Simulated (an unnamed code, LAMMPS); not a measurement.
# Aqueous K+ and HSO4-, 2.1 mol of salt per kg of water at 300 K (173 atoms): cheaper and dearer calculations compared

Aim: see how far forces, energy, pressure and gap of aqueous K+ and HSO4-, 2.1 mol of salt per kg of water at 300 K (173 atoms) move when the settings change, and what each change costs. A setting counts as converged where the r.m.s. difference of forces stays under 1 % of the r.m.s. force.

Program: the unnamed code. Level of theory: Kohn-Sham DFT, PBE+D3(BJ), PAW (set soft_2), plane waves. Results are calculated unless marked as measured.

### 1. Set-up

The cell holds 173 atoms: 61 O, 2 S, 108 H and 2 K. Its edges and angles: a = 12.028 Å, b = 12.028 Å, c = 12.028 Å, α = 90.0°, β = 90.0°, γ = 90.0°. 53 H2O, 2 K+, 2 HSO4- placed at random, at 1.17 g/cm³; overlaps pushed apart, then 10 ps at 420 K with Joung-Cheatham ions (J. Phys. Chem. B 112, 9020 (2008)); MMFF94 bonds, angles, torsions, charges and radii (Halgren, J. Comput. Chem. 17, 490 (1996)) in harmonic and 12-6 forms; SPC/E water (Berendsen, Grigera and Straatsma, J. Phys. Chem. 91, 6269 (1987)); charges of ions scaled by 0.85. Snapshot after 20 ps at 300 K and fixed volume.

Before any run, some limits are plain. The network of contacts between molecules at the start is that of the classical potential that made the cell, and needn't be the one that DFT or experiment would give. The concentration wasn't checked against solubility and may exceed it. The density was typed from a rule of thumb and may lie off the real one at this temperature. Only the Γ point is sampled in the main run, in a cell whose shortest periodic width is 12 Å.

### 2. How the cell was made

A classical potential supplies the starting structure, since it reaches far longer times than DFT.

This step: classical MD, Joung-Cheatham ions (J. Phys. Chem. B 112, 9020 (2008)); MMFF94 bonds, angles, torsions, charges and radii (Halgren, J. Comput. Chem. 17, 490 (1996)) in harmonic and 12-6 forms; SPC/E water (Berendsen, Grigera and Straatsma, J. Phys. Chem. 91, 6269 (1987)); charges of ions scaled by 0.85 (LAMMPS 22 Jul 2025 - Update 4).

Input file in.lmp:

```
# aqueous K+ and HSO4-, 2.1 mol of salt per kg of water
units real
atom_style full
boundary p p p
bond_style harmonic
angle_style harmonic
dihedral_style opls
improper_style harmonic
special_bonds lj 0 0 0.5 coul 0 0 0.75
read_data data.lmp
neigh_modify delay 0 every 1 check yes one 4000
comm_modify cutoff 12.0
timestep 0.5
thermo_style custom step time temp pe press density
thermo_modify norm yes
# push overlapping molecules apart
pair_style soft 2.6
pair_coeff * * 0.0
variable a equal ramp(1,60)
fix ad all adapt 1 pair soft a * * v_a
velocity all create 420 839833 mom yes dist gaussian
fix lim all nve/limit 0.03
fix lan all langevin 420 420 50 839834 zero yes
thermo 1000
run 3000 post no
unfix ad
pair_style lj/cut/coul/long 9.0
pair_modify mix arithmetic tail yes
pair_coeff 1 1 0.0763 3.0430   # O
pair_coeff 2 2 0.2681 3.4180   # S
pair_coeff 3 3 0.0763 3.0960   # O
pair_coeff 4 4 0.0100 1.2000   # H
pair_coeff 5 5 0.1553 3.1660   # O
pair_coeff 6 6 0.0000 1.0000   # H
# [... 20 lines left out ...]
compute msd all msd com yes
thermo 5000
fix md all nvt temp 300 300 100
run 20000 post no
print "== T300: mean square displacement over the hold $(c_msd[4]:%.2f) A^2"
unfix md
uncompute msd
write_dump all custom T300.dump id type xs ys zs modify sort id
```

Run with:

```sh
$ lmp -in in.lmp -log none -nocite
```

Numbers of over 12 decimals in the logs are rounded to 6 here.

Log:

```text
LAMMPS (22 Jul 2025 - Update 4)
Reading data file ...
  orthogonal box = (0 0 0) to (12.02799 12.02799 12.02799)
  173 atoms
  orthogonal box = (0 0 0) to (12.02799 12.02799 12.02799)
  116 bonds
  67 angles
  6 dihedrals
   Step          Time           Temp          PotEng         Press         Density
         0   0              420            0.41293373     9898.9608      1.1709997
      1000   500            417.33064      1.2195981      35675.234      1.1709997
      2000   1000           449.38398      0.99696313     37266.302      1.1709997
      3000   1500           456.33159      0.95645559     45985.21       1.1709997
PPPM initialization ...
WARNING: System is not charge neutral, net charge = -0.00012
  G vector (1/distance) = 0.3067004
  grid = 8 8 8
  estimated relative force accuracy = 5.5961041e-05
   Step          Time           Temp          PotEng         Press         Density
      3000   1500           456.33159      0.050305001    49409.675      1.1709997
      3100   1550           456.33159     -6.0237081     -651.34899      1.1709997
      3200   1600           456.33159     -6.3470935      1420.3901      1.1709997
      3300   1650           456.33159     -6.4650769      2914.6453      1.1709997
[... 3 lines left out ...]
  Energy initial, next-to-last, final =
    0.0503050011751282  -6.46423709862983  -6.46507692118645
  Force two-norm initial, final = 780.60814 17.407198
  Iterations, force evaluations = 300 597
   Step          Time           Temp          PotEng         Press         Density
         0   0              420           -6.4650769      2425.3164      1.1709997
      1000   500            410.54527     -5.0874053     -6321.4448      1.1709997
      2000   1000           411.82506     -5.1760518     -1873.8712      1.1709997
   Step          Time           Temp          PotEng         Press         Density
      2000   1000           595.24294     -5.6522595      542.86841      1.1709997
[... 5 lines left out ...]
   Step          Time           Temp          PotEng         Press         Density
[... 4 lines left out ...]
   Step          Time           Temp          PotEng         Press         Density
[... 2 lines left out ...]
     25000   24000          343.34525     -5.7259197      2186.7787      1.1709997
     30000   29000          300.6555      -5.7825262      70.087365      1.1709997
     35000   34000          295.29482     -5.7686974      2577.8545      1.1709997
     37000   36000          299.55717     -5.736671       1788.9014      1.1709997
== T300: mean square displacement over the hold 19.50 A^2
```

The input also reads data.lmp (atoms, bonds and types; not printed here).

### 3. Plane-wave single point

This run is the reference for what follows, at a cutoff of 420 eV.

Input file input.yaml:

```yaml
crystal:
  lattice:
    - [12.02799, 0.0, 0.0]
    - [0.0, 12.02799, 0.0]
    - [0.0, 0.0, 12.02799]
  atoms:
    - { symbol: O, position: [0.13252, 0.06929, 0.70709] }
    - { symbol: S, position: [0.24298, 0.00784, 0.67772] }
    - { symbol: O, position: [0.24037, 0.90422, 0.73693] }
    - { symbol: O, position: [0.23993, 0.9918, 0.55941] }
    - { symbol: O, position: [0.3294, 0.08587, 0.70821] }
    - { symbol: H, position: [0.06902, 0.02164, 0.68655] }
    - { symbol: O, position: [0.34593, 0.354, 0.24185] }
    - { symbol: S, position: [0.35815, 0.23107, 0.28812] }
    - { symbol: O, position: [0.30603, 0.23904, 0.39711] }
    - { symbol: O, position: [0.2941, 0.17254, 0.20714] }
    - { symbol: O, position: [0.47398, 0.21312, 0.28547] }
    - { symbol: H, position: [0.37679, 0.39845, 0.30386] }
    - { symbol: O, position: [0.17331, 0.94152, 0.93998] }
    - { symbol: H, position: [0.19648, 0.92568, 0.86173] }
    - { symbol: H, position: [0.18175, 0.02277, 0.95548] }
    - { symbol: O, position: [0.01062, 0.31509, 0.49134] }
    - { symbol: H, position: [0.93177, 0.33244, 0.47147] }
    - { symbol: H, position: [0.03289, 0.24317, 0.45608] }
    - { symbol: O, position: [0.46866, 0.82554, 0.38709] }
    - { symbol: H, position: [0.43292, 0.78314, 0.44903] }
    - { symbol: H, position: [0.51916, 0.77507, 0.34449] }
    - { symbol: O, position: [0.48733, 0.61945, 0.89128] }
    - { symbol: H, position: [0.55447, 0.61658, 0.94024] }
    - { symbol: H, position: [0.4339, 0.55994, 0.914] }
    - { symbol: O, position: [0.02719, 0.5938, 0.52428] }
    - { symbol: H, position: [0.03779, 0.61457, 0.60408] }
    - { symbol: H, position: [0.95896, 0.5469, 0.51668] }
    - { symbol: O, position: [0.64785, 0.28145, 0.63109] }
    - { symbol: H, position: [0.62454, 0.30156, 0.70832] }
    - { symbol: H, position: [0.60176, 0.21782, 0.60392] }
    - { symbol: O, position: [0.72222, 0.2429, 0.10055] }
    - { symbol: H, position: [0.71496, 0.22516, 0.18145] }
    [... 135 atom lines left out ...]
    - { symbol: H, position: [0.42318, 0.24585, 0.06368] }
    - { symbol: O, position: [0.19258, 0.16248, 0.00147] }
    - { symbol: H, position: [0.24664, 0.15533, 0.06423] }
    - { symbol: H, position: [0.2246, 0.21194, 0.94281] }
    - { symbol: K, position: [0.231, 0.42615, 0.53688] }
    - { symbol: K, position: [0.53972, 0.85513, 0.98004] }
kpoints:
  mp_grid: { grid: [1, 1, 1] }
hamiltonian:
  xc: pbe
  dispersion: d3bj
scf:
  occupations: { method: fixed }
output:
  forces: true
  stress: true
  populations: true
  dos:
    method: { smearing: { sigma: 0.1 } }
    de: 0.1
    projected: { site_lists: { H: [H], K: [K], O: [O], S: [S] } }
  eigenvalues: true
  write_density: true
  write_potential: true
  volumetric_format: npy
```

Run with:

```sh
$ dft run input.yaml --threads 4 --pin off --max-ram 8192MiB --backend cpu --events-out ev --progress --plain --runs-dir out
```

Log:

```text
Engine: dft, aarch64-unknown-linux-gnu
Pseudopotentials: kind: paw
Pseudopotential: O, paw, valence charge 6, recommended cutoff 420 eV (normal), O.paw
Pseudopotential: S, paw, valence charge 6, recommended cutoff 420 eV (normal), S.paw
Pseudopotential: H, paw, valence charge 1, recommended cutoff 420 eV (normal), H.paw
Pseudopotential: K, paw, valence charge 9, recommended cutoff 420 eV (normal), K.paw
[... 5 lines on functional and potentials left out ...]
Crystal: 173 atoms, lattice volume = 1740.120 Å³
Basis set: ecut = 420 eV, 33881 PW (Γ), exchange–correlation on 162×162×162 points (8 copies of the dense FFT grid, shifted against one another)
Bands: 425, of which v1, the nominal top of the filled ones, is band 252 counted from 1 (251 counted from 0)
Symmetry: 1 space group operations
Space group: P1 (ITA 1), of the structure as read, at distance tolerance 1.2e-4 Å
k-points: 1
[... 9 lines on functional and potentials left out ...]
Initial density: superposition of atomic densities (neutral atoms: chi_scale 0, normalization atom), corrected by the library's trained network
Initial wavefunctions: pseudopotential atomic-orbital guess
Functional: x = pbe(κ = 0.804, μ = 0.219515), c = pbe(β = 0.066725)
SCF iter   1: F=—  HF=-41235.832579 eV  |F-HF|=—  |Δ(HF+E_count)|=         —  Δρ=2.98e-3  dr2=1.64e-1  ethr=1.77e-3  ⟨swp⟩=5.0  Hψ=1529  notcnv=0  defer=171
preconditioner: auto → Resta (q_TF=auto, 2.219 Å⁻¹)  ε∞=2.3  [insulator: Δε(μ)=4.433 eV  Ē_g=17.651 eV  n_scr=340 (ndim 8)  ℏωp=19.8 eV  f_vac=0.255  ε∞_Penn≈2.3]
SCF iter   2: F=—  HF=-41235.725428 eV  |F-HF|=—  |Δ(HF+E_count)|=   1.07e-1  Δρ=1.52e-3  dr2=4.13e-2  ethr=3.26e-5  ⟨swp⟩=2.0  Hψ=617  notcnv=0  defer=171
SCF iter   3: F=—  HF=-41235.703135 eV  |F-HF|=—  |Δ(HF+E_count)|=   2.23e-2  Δρ=7.09e-4  dr2=1.14e-2  ethr=8.20e-6  ⟨swp⟩=3.0  Hψ=512  notcnv=0  defer=171
SCF iter   4: F=—  HF=-41235.699547 eV  |F-HF|=—  |Δ(HF+E_count)|=   3.59e-3  Δρ=2.09e-4  dr2=9.59e-4  ethr=2.26e-6  ⟨swp⟩=2.0  Hψ=511  notcnv=0  defer=171
SCF iter   5: F=—  HF=-41235.699487 eV  |F-HF|=—  |Δ(HF+E_count)|=   6.03e-5  Δρ=1.19e-4  dr2=2.23e-4  ethr=1.90e-7  ⟨swp⟩=2.0  Hψ=511  notcnv=0  defer=171
SCF iter   6: F=—  HF=-41235.699444 eV  |F-HF|=—  |Δ(HF+E_count)|=   4.28e-5  Δρ=5.35e-5  dr2=4.33e-5  ethr=4.42e-8  ⟨swp⟩=3.0  Hψ=509  notcnv=0  defer=167
SCF iter   7: F=—  HF=-41235.703061 eV  |F-HF|=—  |Δ(HF+E_count)|=   3.62e-3  Δρ=1.39e-5  dr2=2.84e-6  ethr=8.60e-9  ⟨swp⟩=2.0  Hψ=665  notcnv=0  defer=166
SCF iter   8: F=—  HF=-41235.703063 eV  |F-HF|=—  |Δ(HF+E_count)|=   1.02e-6  Δρ=7.79e-6  dr2=9.34e-7  ethr=5.63e-10  ⟨swp⟩=3.0  Hψ=537  notcnv=0  defer=166
SCF iter   9: F=-41235.703062 eV  HF=-41235.703062 eV  |F-HF|=2.58e-9  |Δ(HF+E_count)|=   9.68e-8  Δρ=1.88e-6  dr2=5.88e-8  ethr=1.98e-11  ⟨swp⟩=21.0  Hψ=4431  notcnv=0
SCF 1 converged in 9 iterations: F = -41235.703062 eV  dr2 = 5.88e-8
  greatest PAW one-centre occupation: 0.987 electrons in one spin orbital (limit 2), on the K atom at site 171 (counted from 0), in its partial waves of l = 0
WARN: The input density's exchange-correlation potential varies sharply where the density is thin. Do not read a vacuum level from v_tot or v_xc, or from such a field of the output density. On a cell that repeats whose density bears no net charge and no dipole along the vacuum's axis use v_es (v_loc + v_h of the components); [...]
SCF converged after 9 iterations
Free energy (F): -41235.703062 eV
Harris-Foulkes:  -41235.703062 eV  (|F-HF|=2.58e-9)
Internal energy: -41235.703062 eV  (E = F + TS)
E sigma→0 (E₀):  -41235.703062 eV
Fermi energy:    -1.670217 eV
--- Per-component energies (eV) ---
  E_band       = -4721.394576
  E_kinetic    = 12902.087850
  E_local      = -40248.587519  (includes V_loc(G=0)·N_el)
  E_nonlocal   = 3193.130089
  E_hartree    = 14613.961711
  E_xc         = -5889.798560
  E_vxc        = -7438.137319  (∫ρ·V_xc dr)
  E_paw        = -12498.788846  (= ΣΔE_a)
  E_vpaw       = -2357.844847  (= ΣTr[D̂ρ^β])
  E_aug_tail   = 0.027763  (compensation charges beyond the density's cutoff)
  E_ewald      = -13300.669550
  E_disp       = -7.066000  (pairwise vdW)
  E_smearing   = -0.000000  (= −TS)
  E_closure    = 0.000000  (closes the sum)
  Σ components = -41235.703062   (vs F -41235.703062, Δ=0.00e0)
--- Forces (eV/Å), atoms counted from 1 ---
  atom   1  O     -0.73067153     1.19740559     0.51955846
  atom   2  S     -1.21238905    -0.15203732    -0.60711388
  atom   3  O      0.57877046    -1.34746631     1.04605396
  atom   4  O      0.19351501    -0.34829883    -2.26091976
  atom   5  O      0.44671815     0.71429943     1.27319057
  atom   6  H     -0.55939564    -0.31967072     0.16150567
  atom   7  O     -0.34372040     0.96909423    -0.18604512
  atom   8  S     -0.70468661     3.11340191    -0.68921040
  atom   9  O     -0.45833519    -0.78682630     1.38940765
  atom  10  O     -1.37602271    -2.35074155    -1.33880640
  atom  11  O      2.35074232    -1.58969479     0.33314915
  atom  12  H      0.45850686     0.65116881    -0.01194296
  atom  13  O     -0.20078831     0.31292668     0.26080046
  atom  14  H      0.11014114     0.27685033     0.34818549
[...]
atom 172  K     -0.02114014     0.15024090    -0.03936616
  atom 173  K     -0.23772919    -0.02799883    -0.05387573
  max |Σ_I F_I| component: 1.12e-4 eV/Å
--- Stress (GPa, compression-positive) ---
       -0.965071       0.056488       0.435711
        0.056488      -1.610922      -0.154646
        0.435711      -0.154646      -1.516425
  P = ⅓ Tr σ = -1.3641 GPa (-13.641 kbar)
--- Band table (eV) ---
  k-point 0: bands = ["-29.7200", "-28.9991", "-25.7435", "-25.3066", [... 409 levels ...], "11.2913", "11.3203", "11.3644", "11.4144", "11.4279", "11.4881", "11.4998", "11.5354", "11.5609", "11.5980", "11.6614", "11.6740"]
--- Löwdin populations: 173 sites ---
  site symbol       q [e]
     0      O      6.6688
     1      S      3.4703
     2      O      6.7367
[...]
172      K      8.1303
  spilling = 0.011669 (of n_electrons = 504.000000)
```

Wall time 34 s (4 threads of Arm Neoverse V1, shared host); peak memory 2.3 GiB.

The program notes that the exchange-correlation potential is rough where the density is thin.

The run gave:

| Property | Result |
| --- | --- |
| free energy | -41235.7031 eV |
| free energy per atom | -238.3567 eV/atom |
| SCF cycles | 9 |
| pressure | -1.364 GPa |
| r.m.s. force component | 0.5742 eV/Å |
| longest force | 3.266 eV/Å |
| Fermi energy | -1.67 eV |
| gap (highest filled to lowest empty level) | 4.284 eV |
| spilling of the projection | 0.01167 |

The r.m.s. force component of 0.57 eV/Å and the pressure of -1.4 GPa set the scale for the differences below.

### 4. Functional r2SCAN+D3(BJ) (500 eV)

The meta-GGA r2SCAN uses the kinetic energy density as well as the density and its gradient. Besides, the parameters of the dispersion term change with the functional and the cutoff goes from 420 to 500 eV.

This step: Kohn-Sham DFT, r2SCAN+D3(BJ), PAW (set soft_2), plane waves (unnamed code).

input.yaml, the sections that differ from step 3:

```yaml
hamiltonian:
  xc: r2scan
  dispersion: d3bj
output:
  forces: true
  stress: true
  populations: true
  dos:
    method: { smearing: { sigma: 0.08 } }
    de: 0.1
    projected: { site_lists: { H: [H], K: [K], O: [O], S: [S] } }
  eigenvalues: true
# crystal, kpoints, scf: as in step 3
```

Log:

```text
Warning: the engine holds no damping parameters fitted to this dispersion correction and functional, so the run takes those fitted to r2scan beside the three-body term, which d3bj leaves out (hamiltonian.dispersion, under Limitations)
[...]
Crystal: 173 atoms, lattice volume = 1740.120 Å³
Basis set: ecut = 500 eV, 43867 PW (Γ), exchange–correlation on 360×360×360 points (64 copies of the dense FFT grid, shifted against one another)
Bands: 425, of which v1, the nominal top of the filled ones, is band 252 counted from 1 (251 counted from 0)
Symmetry: 1 space group operations
[...]
k-points: 1
[...]
SCF iter   1: F=—  HF=-41323.995464 eV  |F-HF|=—  |Δ(HF+E_count)|=         —  Δρ=6.26e-3  dr2=6.73e-1  dr2_τ=8.20e0  ethr=1.77e-3  ⟨swp⟩=5.0  Hψ=1631  notcnv=0  defer=170
[...]
SCF iter   8: F=—  HF=-41321.735799 eV  |F-HF|=—  |Δ(HF+E_count)|=   6.62e-6  Δρ=9.61e-6  dr2=1.25e-6  dr2_τ=1.68e-7  ethr=1.22e-9  ⟨swp⟩=3.0  Hψ=532  notcnv=0  defer=166
SCF iter   9: F=-41321.735800 eV  HF=-41321.735800 eV  |F-HF|=1.76e-7  |Δ(HF+E_count)|=   1.06e-6  Δρ=1.93e-6  dr2=6.94e-8  dr2_τ=7.21e-9  ethr=1.98e-11  ⟨swp⟩=16.0  Hψ=3552  notcnv=0
SCF 1 converged in 9 iterations: F = -41321.735800 eV  dr2 = 6.94e-8
[...]
SCF converged after 9 iterations
Free energy (F): -41321.735800 eV
[...]
Internal energy: -41321.735800 eV  (E = F + TS)
E sigma→0 (E₀):  -41321.735800 eV
Fermi energy:    -2.159494 eV
[...]
Σ components = -41321.735800   (vs F -41321.735800, Δ=0.00e0)
--- Forces (eV/Å), atoms counted from 1 ---
  atom   1  O     -0.55957162     0.68050330     0.31148545
  atom   2  S     -1.18361353    -0.21915425    -0.72545345
  atom   3  O      0.59228149    -0.62392030     0.63392172
  atom   4  O      0.22274121    -0.22402754    -1.43005469
[...]
atom 173  K     -0.18629086    -0.04910832    -0.05903309
  max |Σ_I F_I| component: 1.36e-4 eV/Å
--- Stress (GPa, compression-positive) ---
       -2.981343      -0.021684       0.472715
       -0.021683      -3.723763      -0.261710
        0.472717      -0.261710      -3.831501
  P = ⅓ Tr σ = -3.5122 GPa (-35.122 kbar)
--- Band table (eV) ---
[...]
--- Löwdin populations: 173 sites ---
  site symbol       q [e]
     0      O      6.6847
     1      S      3.4172
     2      O      6.7587
[...]
172      K      8.1191
  spilling = 0.011533 (of n_electrons = 504.000000)
```

It took 75 s on 4 threads; peak memory 4.7 GiB.

Notices of the run: dispersion damping borrowed.

Forces differ from the reference by 275 meV/Å r.m.s., 48 % of their size; the pressure by -2.1 GPa and the gap by +0.60 eV. It took 75 s and 9 cycles; the reference's time can't be set against it, since the two runs asked for unlike analyses.

(Part 1 of 3 ends here.)

[Logs are printed without paths, hosts, clocks, repeated set-up lines and the standing remarks that a program may print on its own settings, such as how far it seeks lower states.]

[Hosts, paths, dates, database ids (printed as entryN), source tags and the programs' standing remarks are cut or masked in the printed files.]

[The MMFF94 radii named for the starting cell were scaled by 0.96; in molecules described by MMFF94, hydrogen bound to N, O or S took a small fixed 12-6 site in their place.]
